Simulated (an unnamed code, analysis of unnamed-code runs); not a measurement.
# B (R-3m), nudged elastic band: H_i hop between interstitial places (q = +1)

How high is the barrier when H changes place in B (R-3m)? The case: H_i hop between interstitial places, charge +1, in a cell of 96 host atoms with 1 H put in.

Program: the unnamed code. Level of theory: plane-wave PAW DFT, PBEsol; nudged elastic band between two relaxed defect structures at fixed charge in a uniform background; PAW set soft_1. Results are calculated unless marked as measured.

This is a report of a sequence of runs, with most program output left out.

**1. The starting structure**

The cell holds 97 atoms: 96 B and 1 H. Cell: a = 10.057 Å, b = 10.057 Å, c = 10.057 Å, α = 58.0°, β = 58.0°, γ = 58.0°. It derives from B (space group R-3m). Nearest the centre at fractional (0.208, 0.279, 0.279): H97 at 0.70 Å, B10 at 1.81 Å, B12 at 2.16 Å, B11 at 2.16 Å, B7 at 2.16 Å, B8 at 2.16 Å, B26 at 2.18 Å, B13 at 2.18 Å. The cell carries charge +1.

The cell's shortest repeat is 9.8 Å.

**2. Relaxation of the start point, charge +1**

A barrier is counted from a minimum, so both ends are relaxed first. Small random displacements break the symmetry of the ideal sites, so that the defect can distort if it gains by it. The charge of +1 is set by the electron count, and a uniform background keeps the cell neutral.

Input file qp1.start/input.yaml:

```yaml
crystal:
  lattice:
    - [4.87628785, 2.8153261, 8.33286617]
    - [-4.87628785, 2.8153261, 8.33286617]
    - [0.0, -5.63065221, 8.33286617]
  atoms:
    - { symbol: B, position: [0.00530857, 0.32691151, 0.00530857] }
    - { symbol: B, position: [0.00530857, 0.00530857, 0.32691151] }
[... 1 atom line left out ...]
    - { symbol: B, position: [0.17308849, 0.49469143, 0.49469143] }
    - { symbol: B, position: [0.49469143, 0.17308849, 0.49469143] }
    - { symbol: B, position: [0.49469143, 0.49469143, 0.17308849] }
    - { symbol: B, position: [0.11079417, 0.31490406, 0.11079417] }
    - { symbol: B, position: [0.11079417, 0.11079417, 0.31490406] }
    - { symbol: B, position: [0.31490406, 0.11079417, 0.11079417] }
    - { symbol: B, position: [0.18509594, 0.38920583, 0.38920583] }
    - { symbol: B, position: [0.38920583, 0.18509594, 0.38920583] }
    - { symbol: B, position: [0.38920583, 0.38920583, 0.18509594] }
    - { symbol: B, position: [0.00530857, 0.32691151, 0.50530857] }
[... 1 atom line left out ...]
    - { symbol: B, position: [0.32691151, 0.00530857, 0.50530857] }
    - { symbol: B, position: [0.17308849, 0.49469143, 0.99469143] }
    - { symbol: B, position: [0.49469143, 0.17308849, 0.99469143] }
[... 1 atom line left out ...]
    - { symbol: B, position: [0.11079417, 0.31490406, 0.61079417] }
[... 1 atom line left out ...]
    - { symbol: B, position: [0.31490406, 0.11079417, 0.61079417] }
    - { symbol: B, position: [0.18509594, 0.38920583, 0.88920583] }
    - { symbol: B, position: [0.38920583, 0.18509594, 0.88920583] }
[... 2 atom lines left out ...]
    - { symbol: B, position: [0.00530857, 0.50530857, 0.32691151] }
    - { symbol: B, position: [0.32691151, 0.50530857, 0.00530857] }
    - { symbol: B, position: [0.17308849, 0.99469143, 0.49469143] }
[... 1 atom line left out ...]
    - { symbol: B, position: [0.49469143, 0.99469143, 0.17308849] }
[... 1 atom line left out ...]
    - { symbol: B, position: [0.11079417, 0.61079417, 0.31490406] }
    - { symbol: B, position: [0.31490406, 0.61079417, 0.11079417] }
    - { symbol: B, position: [0.18509594, 0.88920583, 0.38920583] }
[... 1 atom line left out ...]
    - { symbol: B, position: [0.38920583, 0.88920583, 0.18509594] }
[... 12 atom lines left out ...]
    - { symbol: B, position: [0.50530857, 0.32691151, 0.00530857] }
    - { symbol: B, position: [0.50530857, 0.00530857, 0.32691151] }
[... 2 atom lines left out ...]
    - { symbol: B, position: [0.99469143, 0.17308849, 0.49469143] }
    - { symbol: B, position: [0.99469143, 0.49469143, 0.17308849] }
    - { symbol: B, position: [0.61079417, 0.31490406, 0.11079417] }
    - { symbol: B, position: [0.61079417, 0.11079417, 0.31490406] }
[... 2 atom lines left out ...]
    - { symbol: B, position: [0.88920583, 0.18509594, 0.38920583] }
    - { symbol: B, position: [0.88920583, 0.38920583, 0.18509594] }
[... 8 atom lines left out ...]
    - { symbol: B, position: [0.81490406, 0.11079417, 0.61079417] }
[... 2 atom lines left out ...]
    - { symbol: B, position: [0.88920583, 0.38920583, 0.68509594] }
[... 8 atom lines left out ...]
    - { symbol: B, position: [0.81490406, 0.61079417, 0.11079417] }
[... 1 atom line left out ...]
    - { symbol: B, position: [0.88920583, 0.68509594, 0.38920583] }
[... 1 atom line left out ...]
    - { symbol: B, position: [0.50530857, 0.82691151, 0.50530857] }
    - { symbol: B, position: [0.50530857, 0.50530857, 0.82691151] }
    - { symbol: B, position: [0.82691151, 0.50530857, 0.50530857] }
[... 1 atom line left out ...]
    - { symbol: B, position: [0.99469143, 0.67308849, 0.99469143] }
    - { symbol: B, position: [0.99469143, 0.99469143, 0.67308849] }
[... 6 atom lines left out ...]
    - { symbol: H, position: [0.207548, 0.207548, 0.350706] }
total_charge: 1
basis:
  ecutwfc: 420
  xc_grid: 2
hamiltonian:
  xc: pbesol
  pseudopotentials: { kind: paw, paw: { folder: soft_1 }, xc_functional: pbe }
kpoints:
  mp_grid: { grid: [1, 1, 1], shift: [0.25, 0.25, 0.25] }
scf:
  occupations: { method: fixed }
  max_iter: 120
output:
  forces: true
relax:
  f_tol: 0.02
  max_steps: 70
  random_displacement: { amplitude: 0.03, seed: 838 }
```

Launch:

```sh
> dft run input.yaml --threads 4 --pin off --max-ram 8478MiB --backend cpu --events-out ev --progress --plain --runs-dir out
```

It took 86 s on 4 threads of Arm Neoverse V2, shared host; peak memory 1.2 GiB.

The steps of the relaxation:

```tsv
step	energy less that of the first step (eV)	largest force component (eV/Å)
1	0.0000	1.3772
2	-0.9242	1.2339
3	-1.5257	1.3998
4	-1.8391	1.0536
5	-2.0052	0.5009
6	-2.1402	0.5438
7	-2.2809	0.5520
8	-2.3336	0.3528
9	-2.3329	0.4948
10	-2.3478	0.1031
11	-2.3486	0.3607
12	-2.3417	0.4781
13	-2.3586	0.0433
14	-2.3618	0.0730
15	-2.3674	0.0850
16	-2.3715	0.2332
17	-2.3220	0.3919
18	-2.3802	0.0802
19	-2.3822	0.0324
20	-2.3826	0.0396
21	-2.3827	0.0103
```

Relaxation steps 9, 12, 17 were tried and not accepted.

The atoms that moved most (Å, from the sites as typed, ahead of the random displacement, the mean shift of all atoms taken out):

```tsv
atom	dx	dy	dz	length
H97	-0.776	-0.545	-0.132	0.958
B53	0.047	-0.005	-0.086	0.098
B13	-0.019	0.035	0.089	0.097
B8	0.048	0.011	-0.050	0.070
B10	-0.007	0.044	0.054	0.069
B28	0.052	-0.010	-0.030	0.061
B26	-0.028	0.036	0.032	0.056
B19	0.020	0.018	0.039	0.047
```

Neighbours of H97 at the end:

```tsv
atom	distance (Å)
B53	1.265
B13	1.266
B8	2.017
B10	2.021
B28	2.099
B26	2.099
B54	2.515
B15	2.517
```

Among the atoms that came to bonding distance: B13–H97 1.27 Å (from 2.01); B53–H97 1.27 Å (from 1.94).

Read from the output:

```yaml
free_energy: -14679.4521 eV
r_m_s_move_of_the_farther_half_of_the_atoms: 0.01162 Å
largest_move_from_the_ideal_geometry_of_this_structure_a_common_shift_of_the_far_atoms_taken_out: 0.9663 Å
```

The relaxation gained 2.383 eV and ended with a largest force component of 0.010 eV/Å.

**3. Relaxation of the end point, charge +1**

The end point is relaxed in the same cell and settings, so that the two energies compare. Atoms more than 3.2 Å from the middle of the hop start where the first relaxation left them, the nearer ones on or close to their ideal places, with small random displacements.

Input file qp1.end/input.yaml:

```yaml
crystal:
  lattice:
    - [4.87628785, 2.8153261, 8.33286617]
    - [-4.87628785, 2.8153261, 8.33286617]
    - [0.0, -5.63065221, 8.33286617]
  atoms:
    - { symbol: B, position: [0.00631889, 0.32622522, 0.00566634] }
    - { symbol: B, position: [0.00571968, 0.00293515, 0.32649851] }
[... 4 atom lines left out ...]
    - { symbol: B, position: [0.11079417, 0.31490406, 0.11079417] }
    - { symbol: B, position: [0.11079417, 0.11079417, 0.31490406] }
    - { symbol: B, position: [0.31490406, 0.11079417, 0.11079417] }
    - { symbol: B, position: [0.18509594, 0.38920583, 0.38920583] }
    - { symbol: B, position: [0.38920583, 0.18509594, 0.38920583] }
    - { symbol: B, position: [0.38920583, 0.38920583, 0.18509594] }
    - { symbol: B, position: [0.00530857, 0.32691151, 0.50530857] }
[... 2 atom lines left out ...]
    - { symbol: B, position: [0.17308849, 0.49469143, 0.99469143] }
[... 9 atom lines left out ...]
    - { symbol: B, position: [0.00530857, 0.50530857, 0.32691151] }
[... 26 atom lines left out ...]
    - { symbol: B, position: [0.99469143, 0.17308849, 0.49469143] }
    - { symbol: B, position: [0.99469143, 0.49469143, 0.17308849] }
[... 42 atom lines left out ...]
    - { symbol: H, position: [0.2075, 0.3507, 0.2075] }
total_charge: 1
basis:
  ecutwfc: 420
  xc_grid: 2
hamiltonian:
  xc: pbesol
  pseudopotentials: { kind: paw, paw: { folder: soft_1 }, xc_functional: pbe }
kpoints:
  mp_grid: { grid: [1, 1, 1], shift: [0.25, 0.25, 0.25] }
scf:
  occupations: { method: fixed }
  max_iter: 120
output:
  forces: true
relax:
  f_tol: 0.02
  max_steps: 70
  random_displacement: { amplitude: 0.01, seed: 838 }
```

Run time: 99 s. Hardware: 4 threads; peak memory 1.2 GiB.

Step by step (22 of 25):

```tsv
step	energy less that of the first step (eV)	largest force component (eV/Å)
1	0.0000	1.0548
2	-0.4237	1.2101
3	-0.7952	1.2733
4	-1.0805	0.9327
6	-1.3528	0.5286
7	-1.4896	0.4030
8	-1.5340	0.8449
9	-1.5066	0.6146
10	-1.5687	0.1652
11	-1.5674	0.2268
12	-1.5762	0.0396
14	-1.5793	0.0863
15	-1.5832	0.1848
16	-1.4923	0.6169
17	-1.5903	0.0684
18	-1.5942	0.0995
19	-1.5999	0.1043
20	-1.5188	0.4025
22	-1.6037	0.0421
23	-1.6041	0.0465
24	-1.6043	0.0244
25	-1.6044	0.0021
```

Relaxation steps 9, 11, 16, 20 were tried and not accepted.

The atoms that moved most (Å, from the sites as typed, ahead of the random displacement):

```tsv
atom	dx	dy	dz	length
H97	-0.859	-0.398	-0.130	0.956
B54	0.020	0.043	-0.087	0.099
B26	0.021	-0.034	0.088	0.097
B7	0.034	0.037	-0.051	0.072
B10	0.034	-0.027	0.053	0.069
B16	0.018	0.051	-0.030	0.062
B13	0.018	-0.042	0.032	0.056
B32	0.026	0.009	0.038	0.047
```

Neighbours of H97 at the end:

```tsv
atom	distance (Å)
B26	1.265
B54	1.266
B10	2.019
B7	2.019
B16	2.099
B13	2.099
B27	2.516
B53	2.516
```

Among the atoms that came to bonding distance: B26–H97 1.27 Å (from 2.01); B54–H97 1.27 Å (from 1.94).

This step gave:

| Item | Value |
| --- | --- |
| free energy | -14679.4522 eV |
| r.m.s. move of the farther half of the atoms | 0.01154 Å |
| largest move from the ideal geometry of this structure, a common shift of the far atoms taken out | 0.9655 Å |

The relaxation gained 1.604 eV and ended with a largest force component of 0.0021 eV/Å. The end lies within 1 meV of the start.

**4. Nudged elastic band, charge +1**

5 movable images are laid between the ends on a pair-potential path, which keeps atoms from colliding in the first guess. Each image feels the true force across the path and a spring force along it. The highest image is set to climb to the top of the path.

This step: plane-wave PAW DFT, PBEsol; nudged elastic band between two relaxed defect structures at fixed charge in a uniform background; PAW set soft_1.

Input file qp1.neb/input.yaml:

```yaml
crystal:
  lattice:
    - [4.87628785, 2.8153261, 8.33286617]
    - [-4.87628785, 2.8153261, 8.33286617]
    - [0.0, -5.63065221, 8.33286617]
  atoms:
    - { symbol: B, position: [0.00729541, 0.32552376, 0.00538274] }
    - { symbol: B, position: [0.0066962, 0.0022337, 0.32621492] }
    - { symbol: B, position: [0.32777291, 0.00426386, 0.00554127] }
    - { symbol: B, position: [0.17448774, 0.49638855, 0.49397034] }
    - { symbol: B, position: [0.4953617, 0.17307171, 0.49334005] }
    - { symbol: B, position: [0.4952285, 0.49432188, 0.17289708] }
    - { symbol: B, position: [0.11207196, 0.31499812, 0.10930526] }
    - { symbol: B, position: [0.11437604, 0.10426884, 0.31164569] }
    - { symbol: B, position: [0.31738754, 0.10839796, 0.11015326] }
    - { symbol: B, position: [0.18909099, 0.39441693, 0.38625913] }
    - { symbol: B, position: [0.39147388, 0.18354927, 0.3885417] }
    - { symbol: B, position: [0.39062152, 0.39010472, 0.18335492] }
    - { symbol: B, position: [0.00896332, 0.33418419, 0.50484694] }
    - { symbol: B, position: [0.00747008, 0.00580866, 0.82556963] }
    - { symbol: B, position: [0.32728654, 0.00523636, 0.50467707] }
    - { symbol: B, position: [0.17522107, 0.49367437, 0.99333401] }
    - { symbol: B, position: [0.49502412, 0.17281778, 0.99428657] }
    - { symbol: B, position: [0.49626572, 0.49286573, 0.67308145] }
    - { symbol: B, position: [0.11552534, 0.31513273, 0.61032434] }
    - { symbol: B, position: [0.11210141, 0.10949593, 0.81615913] }
    - { symbol: B, position: [0.31632579, 0.11047777, 0.60957128] }
    - { symbol: B, position: [0.18614368, 0.38878913, 0.88852532] }
    - { symbol: B, position: [0.38975368, 0.18375823, 0.88958608] }
    - { symbol: B, position: [0.39104162, 0.38817398, 0.68425077] }
    - { symbol: B, position: [0.00713122, 0.82589066, 0.00465566] }
    - { symbol: B, position: [0.005913, 0.51134913, 0.32399569] }
    - { symbol: B, position: [0.32765406, 0.50569044, 0.00475665] }
    - { symbol: B, position: [0.17670531, 0.98727702, 0.49476931] }
    - { symbol: B, position: [0.49606365, 0.6726505, 0.49364218] }
    - { symbol: B, position: [0.49600259, 0.99281604, 0.1730791] }
    - { symbol: B, position: [0.11175848, 0.81483797, 0.10968386] }
    - { symbol: B, position: [0.11040747, 0.61452313, 0.31423752] }
    - { symbol: B, position: [0.31751593, 0.61090079, 0.10859421] }
    - { symbol: B, position: [0.18644984, 0.88412995, 0.39023105] }
    - { symbol: B, position: [0.39105372, 0.68374088, 0.38894394] }
    - { symbol: B, position: [0.3921418, 0.88763139, 0.18320938] }
    - { symbol: B, position: [0.00519707, 0.82495973, 0.50762807] }
    - { symbol: B, position: [0.00679984, 0.50488371, 0.82638709] }
    - { symbol: B, position: [0.32784092, 0.50565004, 0.50556629] }
    - { symbol: B, position: [0.17492779, 0.99301748, 0.99425479] }
    - { symbol: B, position: [0.49636269, 0.67305859, 0.99272859] }
    - { symbol: B, position: [0.4947158, 0.99407463, 0.67310183] }
    - { symbol: B, position: [0.11083815, 0.81221247, 0.6120432] }
    - { symbol: B, position: [0.11156004, 0.60958277, 0.81506988] }
    - { symbol: B, position: [0.31786146, 0.60903795, 0.61026021] }
    - { symbol: B, position: [0.18627103, 0.8885277, 0.88890954] }
    - { symbol: B, position: [0.39165949, 0.6840278, 0.88780045] }
    - { symbol: B, position: [0.38949258, 0.88948973, 0.68433554] }
    - { symbol: B, position: [0.50647146, 0.32573062, 0.00570164] }
    - { symbol: B, position: [0.50741755, 0.00483416, 0.32549527] }
    - { symbol: B, position: [0.82765634, 0.0056686, 0.00444197] }
    - { symbol: B, position: [0.67514375, 0.4927338, 0.49331247] }
    - { symbol: B, position: [0.99576706, 0.16431664, 0.49185685] }
    - { symbol: B, position: [0.99601346, 0.49338136, 0.17339123] }
    - { symbol: B, position: [0.61120272, 0.31481709, 0.11090696] }
    - { symbol: B, position: [0.61221168, 0.10969936, 0.31458344] }
    - { symbol: B, position: [0.81641822, 0.11038111, 0.10966857] }
    - { symbol: B, position: [0.68457306, 0.38909603, 0.38860097] }
    - { symbol: B, position: [0.8903538, 0.18345189, 0.38523583] }
    - { symbol: B, position: [0.89102535, 0.38821079, 0.1843786] }
    - { symbol: B, position: [0.50648178, 0.32580522, 0.50503543] }
    - { symbol: B, position: [0.50650853, 0.00544035, 0.82565498] }
    - { symbol: B, position: [0.82696467, 0.00541669, 0.50514235] }
    - { symbol: B, position: [0.67506505, 0.49317596, 0.99414272] }
    - { symbol: B, position: [0.99562846, 0.17278226, 0.9942496] }
    - { symbol: B, position: [0.99559631, 0.49315126, 0.67372809] }
    - { symbol: B, position: [0.61160223, 0.31451041, 0.60963116] }
    - { symbol: B, position: [0.61028814, 0.1100221, 0.81597345] }
    - { symbol: B, position: [0.81308176, 0.11240251, 0.60961645] }
    - { symbol: B, position: [0.68478458, 0.38858015, 0.89035639] }
    - { symbol: B, position: [0.89109348, 0.18405747, 0.88908064] }
    - { symbol: B, position: [0.89116323, 0.38615165, 0.68760316] }
    - { symbol: B, position: [0.50795098, 0.82551557, 0.00435174] }
    - { symbol: B, position: [0.50648524, 0.50558963, 0.32575327] }
    - { symbol: B, position: [0.82760835, 0.50458448, 0.00592708] }
    - { symbol: B, position: [0.6743, 0.99367796, 0.4939451] }
    - { symbol: B, position: [0.9930339, 0.67362528, 0.49551463] }
    - { symbol: B, position: [0.99508288, 0.9929449, 0.17288547] }
    - { symbol: B, position: [0.6129276, 0.81451861, 0.10903426] }
    - { symbol: B, position: [0.611801, 0.61004036, 0.31450433] }
    - { symbol: B, position: [0.81634966, 0.60919084, 0.11115284] }
    - { symbol: B, position: [0.68563765, 0.88888449, 0.38925807] }
    - { symbol: B, position: [0.88856621, 0.68639168, 0.38991967] }
    - { symbol: B, position: [0.89046894, 0.88949913, 0.18284539] }
    - { symbol: B, position: [0.50675394, 0.82576158, 0.50529362] }
    - { symbol: B, position: [0.50739099, 0.50480528, 0.82570787] }
    - { symbol: B, position: [0.82738232, 0.50505833, 0.50462536] }
    - { symbol: B, position: [0.67502188, 0.99374748, 0.99332168] }
    - { symbol: B, position: [0.99547333, 0.67281306, 0.99391848] }
    - { symbol: B, position: [0.99613891, 0.99346292, 0.67335955] }
    - { symbol: B, position: [0.61044577, 0.81546923, 0.61053961] }
    - { symbol: B, position: [0.61254154, 0.60949946, 0.81459901] }
    - { symbol: B, position: [0.81540106, 0.60806049, 0.61179354] }
    - { symbol: B, position: [0.68603332, 0.88910533, 0.88818563] }
    - { symbol: B, position: [0.89025782, 0.68312893, 0.89018068] }
    - { symbol: B, position: [0.88896877, 0.89046197, 0.68530442] }
    - { symbol: H, position: [0.09041325, 0.24931256, 0.41002018] }
total_charge: 1
basis:
  ecutwfc: 420
  xc_grid: 2
hamiltonian:
  xc: pbesol
  pseudopotentials: { kind: paw, paw: { folder: soft_1 }, xc_functional: pbe }
kpoints:
  mp_grid: { grid: [1, 1, 1], shift: [0.25, 0.25, 0.25] }
scf:
  occupations: { method: fixed }
  max_iter: 120
output:
  forces: true
neb:
  images: 5
  f_tol: 0.04
  climbing: true
  initial_path: idpp
  max_iterations: 45
  order_check: false
  final_atoms:
    - { symbol: B, position: [0.00674139, 0.32584439, 0.00254261] }
    - { symbol: B, position: [0.00733454, 0.0049742, 0.32586171] }
[... 4 atom lines left out ...]
    - { symbol: B, position: [0.1144185, 0.31127052, 0.10455864] }
    - { symbol: B, position: [0.11213909, 0.10888522, 0.31533376] }
    - { symbol: B, position: [0.31737661, 0.10972467, 0.10880422] }
    - { symbol: B, position: [0.18908684, 0.38592809, 0.39469239] }
    - { symbol: B, position: [0.39063432, 0.18297672, 0.39043655] }
    - { symbol: B, position: [0.39147508, 0.38821095, 0.18391287] }
    - { symbol: B, position: [0.00592071, 0.32360697, 0.51168881] }
[... 2 atom lines left out ...]
    - { symbol: B, position: [0.17673556, 0.49444006, 0.98755673] }
[... 9 atom lines left out ...]
    - { symbol: B, position: [0.00892483, 0.50450589, 0.33456902] }
[... 26 atom lines left out ...]
    - { symbol: B, position: [0.99603718, 0.17306496, 0.49366492] }
    - { symbol: B, position: [0.99583759, 0.49143627, 0.16467723] }
[... 42 atom lines left out ...]
    - { symbol: H, position: [0.09058784, 0.40982569, 0.24960031] }
```

Elapsed: 6 min, on 4 threads; peak memory 4 GiB; 16 min of CPU time.

Images along the path:

```tsv
image	path (Å)	energy (eV)	H97: x, y, z (Å)
0	0.000	0.0000	-0.775, -1.352, 6.248
1	0.395	0.0155	-1.107, -1.272, 6.058
2	0.791	0.0446	-1.465, -1.284, 5.910
3	1.186	0.2383	-1.681, -0.973, 5.927
4	1.582	0.0445	-1.842, -0.629, 5.910
5	1.977	0.0154	-1.652, -0.325, 6.058
6	2.373	-0.0001	-1.557, 0.003, 6.250
```

Read from the output:

```yaml
free_energy: -14679.2138 eV
barrier_forward: 0.2383 eV
barrier_backward: 0.2384 eV
end_less_start: -6.56e-5 eV
hop_length: 1.565 Å
```

Track of the atom that was set to move:

```tsv
image	x (Å)	y (Å)	z (Å)	nearest neighbour	distance (Å)
0	-0.775	-1.352	6.248	B	1.265
1	-1.107	-1.272	6.058	B	1.258
2	-1.465	-1.284	5.91	B	1.293
3	-1.681	-0.973	5.927	B	1.444
4	-1.842	-0.629	5.91	B	1.293
5	-1.652	-0.325	6.058	B	1.258
6	-1.557	0.003	6.25	B	1.265
```

The band met its tolerance of 0.04 eV/Å after 8 iterations, with image 3 on top (the start counts as 0). H97, which moves farthest between the ends, has 2 B at 1.27 Å nearest at the start and 4 B at 1.44 to 1.61 Å at the top.

[end of part 1 of 2]

[Logs are printed without paths, hosts, clocks, repeated set-up lines and the standing remarks that a program may print on its own settings, such as how far it seeks lower states.]

[Hosts, paths, dates, database ids (printed as entryN), source tags and the programs' standing remarks are cut or masked in the printed files.]
